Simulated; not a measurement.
## Dielectric function and optical constants of RbBr

Wanted: where RbBr starts to absorb, how strongly, and its refractive index. The cell comes from an older database entry, whose edges can differ from later determinations, mostly by under a per cent.

Method: DFT, PBE, plane-wave PAW, default files, scalar-relativistic, independent-particle optical response without local fields.

The database entry behind the starting cell differs from later determinations by our own check (about 0.5 % short), so it need not match the best structure at ambient conditions.

## (1) The starting structure

It takes space group Fm-3m (No. 225, cubic). The conventional cell has a = 6.854 Å, b = 6.854 Å, c = 6.854 Å, α = 90.00°, β = 90.00°, γ = 90.00°. Rb has 6 Br at 3.43 Å nearest. Br has 6 Rb at 3.43 Å nearest. Farther neighbours and most contacts between anions are not listed.

## (2) Ground state and bands

The self-consistent density comes first; it also tells whether there is a gap, which decides the occupations and the need for a Drude term.

This step: DFT, PBE, plane-wave PAW, default files, scalar-relativistic, ground state.

input.yaml reads:

```yaml
crystal:
  lattice:
    - [0.0, 3.427, 3.427]
    - [3.427, 0.0, 3.427]
    - [3.427, 3.427, 0.0]
  atoms:
    - { symbol: Rb, position: [0.0, 0.0, 0.0] }
    - { symbol: Br, position: [0.5, 0.5, 0.5] }
kpoints:
  mp_grid: { grid: [6, 6, 6] }
  band_path:
    path:
      - [[0.0, 0.0, 0.0], [0.5, 0.0, 0.5], [0.5, 0.25, 0.75], [0.375, 0.375, 0.75], [0.0, 0.0, 0.0], [0.5, 0.5, 0.5], [0.625, 0.25, 0.625], [0.5, 0.25, 0.75], [0.5, 0.5, 0.5], [0.375, 0.375, 0.75]]
      - [[0.625, 0.25, 0.625], [0.5, 0.0, 0.5]]
    npoints: 6
scf:
  occupations: { method: fermi_dirac, width: 0.05 }
  n_extra_bands: 6
hamiltonian:
  xc: pbe
  pseudopotentials: { kind: paw }
output:
  forces: true
  stress: true
  populations: true
  write_bands: true
  write_density: true
  write_potential: true
  elf: true
  volumetric_format: npy
```

Launch:

```sh
$ dft run input.yaml --threads 4 --pin off --max-ram 8192MiB --backend cpu --events-out ev --progress --plain --runs-dir out
```

Numbers of over 12 decimals in the logs are rounded to 6 here.

The log of the run:

```text
scf.n_extra_bands = 6 over 8 filled bands (N_el = 16.0): the run solves 14 bands
Engine: dft, x86_64-unknown-linux-gnu
Pseudopotentials: kind: paw
Pseudopotential: Rb, paw, valence charge 9, recommended cutoff 420 eV (normal), Rb.paw
Pseudopotential: Br, paw, valence charge 7, recommended cutoff 420 eV (normal), Br.paw
Functional definition: PBE
  parameter kappa = 0.804
  parameter beta = 0.066725
  exchange = pbe_x(kappa = kappa, mu = beta*pi^2/3)
  correlation = pbe_c(beta = beta)
Crystal: 2 atoms, lattice volume = 80.496 Å³
Basis set: ecut = 420 eV, 1591 PW (Γ), exchange–correlation on 72×72×72 points (8 copies of the dense FFT grid, shifted against one another)
Bands: 14, of which v1, the nominal top of the filled ones, is band 8 counted from 1 (7 counted from 0)
Symmetry: 48 space group operations
Space group: Fm-3m (ITA 225), of the structure as read, at distance tolerance 4.3e-5 Å
k-points: 16 of 216
Non-local potential: Rb, projectors of the file, l = 0: 3, l = 1: 2, l = 2: 2
Non-local potential: Br, projectors of the file, l = 0: 2, l = 1: 2, l = 2: 2
PAW form: soft (Blöchl's): semilocal exchange-correlation on the pseudo side does not see the compensation charge
PAW one-centre angular grid: Rb, 110 points (default); XC on 64 Gauss nodes
PAW one-centre angular grid: Br, 110 points (default); XC on 64 Gauss nodes
Initial density: superposition of atomic densities (neutral atoms: chi_scale 0, normalization atom), corrected by the library's trained network
Initial wavefunctions: pseudopotential atomic-orbital guess
Functional: x = pbe(κ = 0.804, μ = 0.219515), c = pbe(β = 0.066725)
SCF iter   1: F=—  HF=-6054.052968 eV  |F-HF|=—  |Δ(HF+E_count)|=         —  Δρ=2.38e-4  dr2=7.31e-5  ethr=1.77e-3  ⟨swp⟩=8.5  Hψ=1571  notcnv=0
preconditioner: auto → none  [insulator: Δε(μ)=4.357 eV  Ē_g=14.020 eV  σ=0.050 eV  W_gap=1.00  n_scr=14 (ndim 8)  ℏωp=15.5 eV  f_vac=0.082  D(μ)=0.00/eV (n_scr^D=0)  ε∞_Penn≈2.2]
SCF iter   2: F=—  HF=-6054.053320 eV  |F-HF|=—  |Δ(HF+E_count)|=   3.52e-4  Δρ=7.60e-5  dr2=2.85e-6  ethr=4.57e-7  ⟨swp⟩=3.4  Hψ=615  notcnv=0
SCF iter   3: F=—  HF=-6054.053338 eV  |F-HF|=—  |Δ(HF+E_count)|=   1.77e-5  Δρ=2.95e-5  dr2=3.25e-7  ethr=1.78e-8  ⟨swp⟩=2.4  Hψ=315  notcnv=0
iter 4 did not close the SCF: its close was put off for the readings that it lacked (scf_convergence_deferred on its scf_iter line)
SCF iter   4: F=-6054.053341 eV  HF=-6054.053341 eV  |F-HF|=6.06e-8  |Δ(HF+E_count)|=   3.72e-6  Δρ=3.86e-6  dr2=1.08e-8  ethr=2.03e-9  ⟨swp⟩=2.0  Hψ=313  notcnv=0
iter 5 did not close the SCF: its close was put off for the readings that it lacked (scf_convergence_deferred on its scf_iter line)
SCF iter   5: F=-6054.053341 eV  HF=-6054.053341 eV  |F-HF|=1.53e-9  |Δ(HF+E_count)|=   6.58e-8  Δρ=6.02e-7  dr2=1.23e-10  ethr=6.73e-11  ⟨swp⟩=2.0  Hψ=315  notcnv=0
SCF iter   6: F=-6054.053341 eV  HF=-6054.053341 eV  |F-HF|=3.64e-12  |Δ(HF+E_count)|=   1.72e-9  Δρ=6.69e-8  dr2=4.88e-12  ethr=1.00e-12  ⟨swp⟩=9.6  Hψ=1426  notcnv=0
SCF 1 converged in 6 iterations: F = -6054.053341 eV  dr2 = 4.88e-12
  greatest PAW one-centre occupation: 0.973 electrons in one spin orbital (limit 2), on the Rb atom at site 0 (counted from 0), in its partial waves of l = 0
NSCF: frozen V_eff on 62 k-points
SCF converged after 6 iterations
Free energy (F): -6054.053341 eV
Harris-Foulkes:  -6054.053341 eV  (|F-HF|=3.64e-12)
Internal energy: -6054.053341 eV  (E = F + TS)
E sigma→0 (E₀):  -6054.053341 eV
Fermi energy:    3.468217 eV
--- Per-component energies (eV) ---
  E_band       = -107.160135
  E_kinetic    = 327.414113
  E_local      = -799.827476  (includes V_loc(G=0)·N_el)
  E_nonlocal   = 243.417160
  E_hartree    = 206.208568
  E_xc         = -396.353352
  E_vxc        = -242.073576  (∫ρ·V_xc dr)
  E_paw        = -4864.572906  (= ΣΔE_a)
  E_vpaw       = -48.507511  (= ΣTr[D̂ρ^β])
  E_aug_tail   = -0.000001  (compensation charges beyond the density's cutoff)
  E_ewald      = -770.339449
  E_smearing   = -0.000000  (= −TS)
  E_closure    = 0.000000  (closes the sum)
  Σ components = -6054.053341   (vs F -6054.053341, Δ=0.00e0)
--- Forces (eV/Å), atoms counted from 1 ---
  atom   1  Rb    -0.00000000     0.00000000    -0.00000000
  atom   2  Br     0.00000000    -0.00000000     0.00000000
  max |Σ_I F_I| component: 1.42e-29 eV/Å
--- Stress (GPa, compression-positive) ---
        1.001139      -0.000000      -0.000000
        0.000000       1.001139      -0.000000
       -0.000000      -0.000000       1.001139
  P = ⅓ Tr σ = 1.0011 GPa (10.011 kbar)
--- Band table (eV; the first three rows and the last of 16) ---
  k-point 0: bands = [... 4 lower, -7.2697, 1.2197, 1.2197, 1.2197, 5.5846, 8.5027, 8.5027, 8.5027, ... 2 higher]
  k-point 1: bands = [... 4 lower, -7.2576, 0.9163, 1.1253, 1.1253, 6.2248, 8.3687, 8.8302, 8.8302, ... 2 higher]
  k-point 2: bands = [... 4 lower, -7.2337, 0.4351, 0.9488, 0.9488, 7.4724, 8.5253, 9.7427, 9.7427, ... 2 higher]
  k-point 15: bands = [... 4 lower, -7.2739, 0.8042, 0.8080, 0.9575, 7.5319, 9.0908, 9.2050, 10.1665, ... 2 higher]
--- Löwdin populations: 2 sites ---
  site symbol       q [e]
     0     Rb      8.2735
     1     Br      7.6728
  spilling = 0.003359 (of n_electrons = 16.000000)
```

It took 0.54 s on 4 threads of Intel Xeon 6975P-C (Granite Rapids), shared host; peak memory 0.46 GiB; 1.6 s of CPU time.

Numbers from this step:

* free energy: -6054.0533 eV
* Fermi energy: 3.468 eV
* gap by band count: 4.365 eV
* electrons: 16
* symmetry operations: 48
* pressure: 1.001 GPa
* gap on the k-mesh: 4.365 eV
* volume: 80.50 Å³
* gap on the path: 4.365 eV
* least direct gap on the path: 4.365 eV

There is a gap, 4.36 eV on the path, so no carriers' term is needed. The cell is left with a pressure of 1.0 GPa, as it stands unrelaxed at this level.

The electronic bands at the labelled points (eV, zero at the Fermi level; v1 is the highest filled band, c1 the lowest empty one):

```csv
point,v4,v3,v2,v1,c1,c2,c3,c4
Γ,-10.74,-2.25,-2.25,-2.25,2.12,5.03,5.03,5.03
halfway,-10.74,-2.85,-2.35,-2.35,3.47,4.00,6.37,6.51
X,-10.81,-2.72,-2.41,-2.41,3.36,4.88,6.95,6.96
halfway,-10.77,-2.69,-2.58,-2.47,3.77,5.35,6.18,6.89
W,-10.72,-2.74,-2.60,-2.60,4.83,4.83,6.02,6.37
halfway,-10.73,-2.74,-2.64,-2.54,4.30,5.51,5.91,6.54
K,-10.77,-2.74,-2.66,-2.51,4.10,5.88,5.91,6.62
halfway,-10.70,-2.92,-2.52,-2.40,3.79,4.73,5.81,6.55
Γ,-10.74,-2.25,-2.25,-2.25,2.12,5.03,5.03,5.03
halfway,-10.71,-2.81,-2.43,-2.43,3.38,4.90,5.75,5.75
L,-10.69,-3.24,-2.60,-2.60,4.57,5.47,7.24,7.24
halfway,-10.72,-3.06,-2.60,-2.58,4.64,5.30,6.71,7.09
U,-10.77,-2.74,-2.66,-2.51,4.10,5.88,5.91,6.62
halfway,-10.73,-2.74,-2.64,-2.54,4.30,5.51,5.91,6.54
W,-10.72,-2.74,-2.60,-2.60,4.83,4.83,6.02,6.37
halfway,-10.72,-3.01,-2.60,-2.58,4.73,5.17,6.62,6.75
L,-10.69,-3.24,-2.60,-2.60,4.57,5.47,7.24,7.24
halfway,-10.72,-3.06,-2.60,-2.58,4.64,5.30,6.71,7.09
K,-10.77,-2.74,-2.66,-2.51,4.10,5.88,5.91,6.62
jump to U,-10.77,-2.74,-2.66,-2.51,4.10,5.88,5.91,6.62
halfway,-10.80,-2.71,-2.51,-2.44,3.57,5.16,6.57,7.03
X,-10.81,-2.72,-2.41,-2.41,3.36,4.88,6.95,6.96
```

The electronic bands as a text plot (rows in eV, shown from -10.2 to 5.9 only):

```
    5.6 |+ ++       ++ ++++  +++  + +++ ++++++++++    +++++++++
    4.9 |++     ++++  +   ++++++++++++++  +++     ++++++ +++   ++
    4.2 |  +++++    ++ +++ ++          +++   +++++      +   ++
    3.6 |    +++++++         ++       +                       +++
    2.9 |  ++                  +    ++
    2.2 |++                     ++++
    1.5 |
    0.9 |
    0.2 |
   -0.5 |
   -1.2 |
   -1.8 |
   -2.5 |********************************************************
   -3.2 |    ***          *****        ********     *********
   -3.8 |
   -4.5 |
   -5.2 |
   -5.9 |
   -6.5 |
   -7.2 |
   -7.9 |
   -8.6 |
   -9.2 |
   -9.9 |
         Γ       X    W  K        Γ      L     U  W     L   K|U X
```

Valence density in the ac plane of the conventional cell at fractional y = 0.000, with atoms of Rb and Br within 0.2 Å of it. It is the smooth field of the valence electrons, not physical close to the nuclei.

Values in e/Å³, 10 rows by 16 columns, each cell a mean:
```
1.8 1.5 0.5 0.1 0.1 0.3 0.9 0.9 0.8 1.0 0.5 0.1 0.1 0.3 1.1 1.8
0.5 0.3 0.1 0.0 0.0 0.1 0.2 0.4 0.5 0.3 0.1 0.1 0.0 0.1 0.2 0.4
0.1 0.1 0.0 0.0 0.0 0.0 0.1 0.1 0.1 0.1 0.0 0.0 0.0 0.0 0.1 0.1
0.7 0.5 0.2 0.1 0.0 0.1 0.3 0.7 0.8 0.5 0.1 0.0 0.0 0.1 0.4 0.6
0.6 1.0 0.6 0.2 0.1 0.3 1.3 1.9 1.7 1.7 0.6 0.1 0.1 0.4 0.9 0.8
0.8 1.0 0.5 0.1 0.1 0.3 1.1 1.8 1.8 1.5 0.5 0.1 0.1 0.3 0.9 0.9
0.5 0.3 0.1 0.1 0.0 0.1 0.2 0.4 0.5 0.3 0.1 0.0 0.0 0.1 0.2 0.4
0.1 0.1 0.0 0.0 0.0 0.0 0.1 0.1 0.1 0.1 0.0 0.0 0.0 0.0 0.1 0.1
0.8 0.5 0.1 0.0 0.0 0.1 0.4 0.6 0.7 0.5 0.2 0.1 0.0 0.1 0.3 0.7
1.7 1.7 0.6 0.1 0.1 0.4 0.9 0.8 0.6 1.0 0.6 0.2 0.1 0.3 1.3 1.9
```

ELF in the ac plane of the conventional cell at fractional y = 0.000, with atoms of Rb and Br within 0.2 Å of it. It is the smooth field of the valence electrons, not physical close to the nuclei.

Ten even steps from '_' (0.01) to '@' (0.86), each cell a mean:
```
==%%@@++__==@@@@++..::%%@@**..::%%@@++
@@@@@@==__--%%@@@@##%%@@@@**....##@@@@
%%%%++..__::**%%@@@@@@@@%%==____--##%%
--::..____..--++**####**==::______..::
....__________..........__________....
##**++--________::::::..______::==****
@@@@%%**::__..++%%%%%%**--____==%%@@@@
##@@@@%%--__==@@@@@@@@@@**....**@@@@%%
..++@@%%--__++@@%%==**@@%%::..##@@%%::
__==@@@@--..**@@##..==@@%%::..##@@##..
==%%@@%%--__++@@@@##%%@@%%::..**@@@@++
@@@@@@##::__--##@@@@@@@@++__..++%%@@@@
@@%%##++..____--++**++==..____--**%%@@
==----..__________..__________..::--==
____________..::--------::____________
**++::____..++##%%@@%%%%**--____..==++
@@@@##::__--##@@@@@@@@@@%%++__..++@@@@
##@@@@++__--%%@@%%==++@@@@**..::%%@@%%
..##@@**__==@@@@==__..##@@##..--%%@@==
```

## (3) Spectrum

With the density converged, the vertical transitions are summed over the zone.

This step: DFT, PBE, plane-wave PAW, default files, scalar-relativistic, independent-particle optical response without local fields.

input.yaml, the sections that differ from step 2:

```yaml
kpoints:
  mp_grid: { grid: [6, 6, 6] }
scf:
  occupations: { method: fixed }
output:
  optics:
    e_range: [0, 20]
    de: 0.05
    sigma: 0.15
    nscf_kmesh: { grid: [8, 8, 8] }
    bands: { spectra_wanted_up_to: 20 }
# crystal, hamiltonian: as in step 2
```

The log of the run:

```text
[...]
Crystal: 2 atoms, lattice volume = 80.496 Å³
Basis set: ecut = 420 eV, 1591 PW (Γ)
Bands: 12, of which v1, the nominal top of the filled ones, is band 8 counted from 1 (7 counted from 0)
Symmetry: 48 space group operations
[...]
k-points: 16 of 216
[...]
SCF iter   1: F=—  HF=-6054.053150 eV  |F-HF|=—  |Δ(HF+E_count)|=         —  Δρ=2.26e-4  dr2=6.28e-5  ethr=1.77e-3  ⟨swp⟩=6.1  Hψ=1106  notcnv=0  defer=29
[...]
SCF iter   7: F=-6054.053396 eV  HF=-6054.053396 eV  |F-HF|=2.73e-12  |Δ(HF+E_count)|=  3.73e-11  Δρ=2.51e-8  dr2=6.53e-13  ethr=1.00e-12  ⟨swp⟩=6.9  Hψ=822  notcnv=0
SCF 1 converged in 7 iterations: F = -6054.053396 eV  dr2 = 6.53e-13
[...]
NSCF: frozen V_eff on 29 k-points
output.optics: what the bands over the 43 summed would add to eps1, eps2 and the energy-loss function is held between a lower and an upper bound (4 Lanczos steps). eps1, eps2 and their loss function (loss_summed_bands) are given on every row as the summed bands alone make them. Along an axis, on a row where the two bounds hold the loss function to about 1 % of the greater of itself and 0.5 % of |1/eps|, its cell (loss_completed) is given, with the completed eps1 and eps2 that it is formed of (a cell that is left empty reads nan in the table and null in the record). The two bounds hold it so along every axis on all 401 rows up to 20.000 eV. [rest of the remark cut]
SCF converged after 7 iterations
Free energy (F): -6054.053396 eV
[...]
Internal energy: -6054.053396 eV  (E = F + TS)
E sigma→0 (E₀):  -6054.053396 eV
Fermi energy:    1.219748 eV
[...]
--- Band table (eV; the first three rows and the last of 16) ---
  k-point 0: bands = [... 4 lower, -7.2697, 1.2197, 1.2197, 1.2197, 5.5845, 8.5026, 8.5026, 8.5026]
  k-point 1: bands = [... 4 lower, -7.2576, 0.9163, 1.1253, 1.1253, 6.2247, 8.3686, 8.8301, 8.8301]
  k-point 2: bands = [... 4 lower, -7.2337, 0.4351, 0.9488, 0.9488, 7.4723, 8.5252, 9.7426, 9.7426]
  k-point 15: bands = [... 4 lower, -7.2739, 0.8042, 0.8080, 0.9575, 7.5319, 9.0908, 9.2049, 10.1665]
```

Elapsed: 3.1 s, on 4 threads; peak memory 0.75 GiB; 11 s of CPU time.

Read-outs, printed or worked out from the files:

| Property | Result |
| --- | --- |
| electronic dielectric constant ε∞, mean over x, y and z (by symmetry where fewer were run) | 2.819 |
| absorption onset, first axis (α over 10⁴ cm⁻¹, or the direct gap if that lies higher) | 4.365 eV |
| main peak of Im epsilon, first axis | 7.178 eV |
| least direct gap on the mesh | 4.365 eV |
| bands summed | 43 |
| spectra valid up to | 29.47 eV |
| program's estimate of the k-sum error in Im epsilon | 0.07 % |
| electrons in the f-sum | 14.96 |

The Im ε, any direction has structure finer than the step of the table below, so its rows give means over 0.5 eV, whole bins alone (the curve runs from 0 to 20 eV). Peaks (eV: height): 7.20: 4.81, 9.20: 4.74, 14.45: 2.58, 17.60: 2.67, 19.55: 2.27.

The Im ε, any direction by photon energy; means over each step:

```csv
photon energy (eV),"Im ε, any direction"
3.5,0
4.0,0.00253
4.5,0.259
5.0,0.613
5.5,0.866
6.0,1.79
6.5,2.78
7.0,4.09
7.5,3.04
8.0,1.74
8.5,2.26
9.0,4.23
9.5,3.90
10.0,2.58
10.5,1.38
11.0,0.803
11.5,0.890
12.0,0.885
12.5,0.957
13.0,0.603
13.5,0.435
14.0,1.38
14.5,2.42
15.0,1.91
15.5,1.82
16.0,1.25
16.5,0.760
17.0,1.52
17.5,2.45
18.0,2.08
18.5,1.28
19.0,1.03
19.5,1.82
```

The Re ε, any direction by photon energy:

```csv
photon energy (eV),"Re ε, any direction"
0.0,2.82
0.5,2.83
1.0,2.85
1.5,2.88
2.0,2.93
2.5,3.00
3.0,3.10
3.5,3.25
4.0,3.49
4.5,3.95
5.0,4.03
5.5,4.30
6.0,4.77
6.5,4.34
7.0,3.78
7.5,1.26
8.0,1.69
8.5,3.44
9.0,2.54
9.5,0.169
10.0,-0.712
10.5,-0.284
11.0,0.319
11.5,0.873
12.0,0.903
12.5,0.998
13.0,1.07
13.5,1.67
14.0,2.76
14.5,1.41
15.0,0.898
15.5,0.500
16.0,0.401
16.5,1.04
17.0,1.65
17.5,1.11
18.0,-0.0772
18.5,-0.241
19.0,0.295
19.5,0.415
20.0,-0.473
```

The loss function −Im 1/ε at q → 0, any direction by energy loss; read off at these points:

energy loss (eV), loss function −Im 1/ε at q → 0, any direction and a bar:
```
     4.00       0.00 
     4.50       0.02 
     5.00       0.04 #
     5.50       0.04 #
     6.00       0.07 ##
     6.50       0.10 ###
     7.00       0.13 ####
     7.50       0.30 ########
     7.85       0.33 #########
     8.00       0.30 ########
     8.50       0.13 ###
     9.00       0.17 #####
     9.50       0.26 #######
    10.00       0.36 ##########
    10.50       0.70 ###################
    11.00       1.11 ##############################
    11.50       0.57 ###############
    12.00       0.55 ###############
    12.50       0.50 ##############
    12.70       0.58 ################
    13.00       0.39 ###########
    13.50       0.13 ####
    14.00       0.14 ####
    14.50       0.30 ########
    15.00       0.44 ############
    15.50       0.48 #############
    16.00       0.69 ###################
    16.20       0.89 ########################
    16.50       0.44 ############
    17.00       0.30 ########
    17.50       0.33 #########
    18.00       0.48 #############
    18.50       0.80 ######################
    18.85       0.96 ##########################
    19.00       0.93 #########################
    19.50       0.44 ############
    20.00       0.88 ########################
```

The reflectivity at normal incidence, any direction has structure finer than the step of the table below, so its rows give means over 1 eV, whole bins alone (the curve runs from 0 to 20 eV). Peaks (eV: height): 7.2: 23.9, 10.1: 30.0, 15.6: 14.9, 18.4: 24.2, 19.9: 33.8.

The reflectivity at normal incidence, any direction by photon energy; means over each step:

```csv
photon energy (eV),"reflectivity at normal incidence, any direction (%)"
1,6.54
2,6.90
3,7.63
4,9.34
5,11.6
6,15.4
7,19.9
8,10.8
9,21.2
10,27.1
11,11.3
12,4.37
13,2.60
14,8.37
15,12.7
16,10.1
17,7.70
18,21.0
19,13.0
```

The refractive index n and extinction k by photon energy:

```csv
photon energy (eV),n,k
0.0,1.68,0
0.5,1.68,0
1.0,1.69,0
1.5,1.70,0
2.0,1.71,0
2.5,1.73,0
3.0,1.76,0
3.5,1.80,0
4.0,1.87,9.2e-6
4.5,1.99,0.0680
5.0,2.01,0.153
5.5,2.08,0.202
6.0,2.22,0.412
6.5,2.18,0.638
7.0,2.16,0.944
7.5,1.46,0.927
8.0,1.42,0.576
8.5,1.93,0.539
9.0,1.93,1.09
9.5,1.42,1.36
10.0,0.993,1.30
10.5,0.750,0.920
11.0,0.759,0.506
11.5,1.03,0.435
12.0,1.04,0.410
12.5,1.10,0.465
13.0,1.07,0.271
13.5,1.30,0.151
14.0,1.71,0.400
14.5,1.47,0.871
15.0,1.21,0.759
15.5,1.12,0.866
16.0,0.944,0.701
16.5,1.07,0.314
17.0,1.40,0.553
17.5,1.40,0.920
18.0,0.999,1.04
18.5,0.703,0.858
19.0,0.816,0.609
19.5,1.15,0.952
20.0,0.511,0.857
```

(Part 1 of 2 ends here.)

[Logs are printed without paths, hosts, clocks, repeated set-up lines and the standing remarks that a program may print on its own settings, such as how far it seeks lower states.]

[Hosts, paths, dates, database ids (printed as entryN), source tags and the programs' standing remarks are cut or masked in the printed files.]
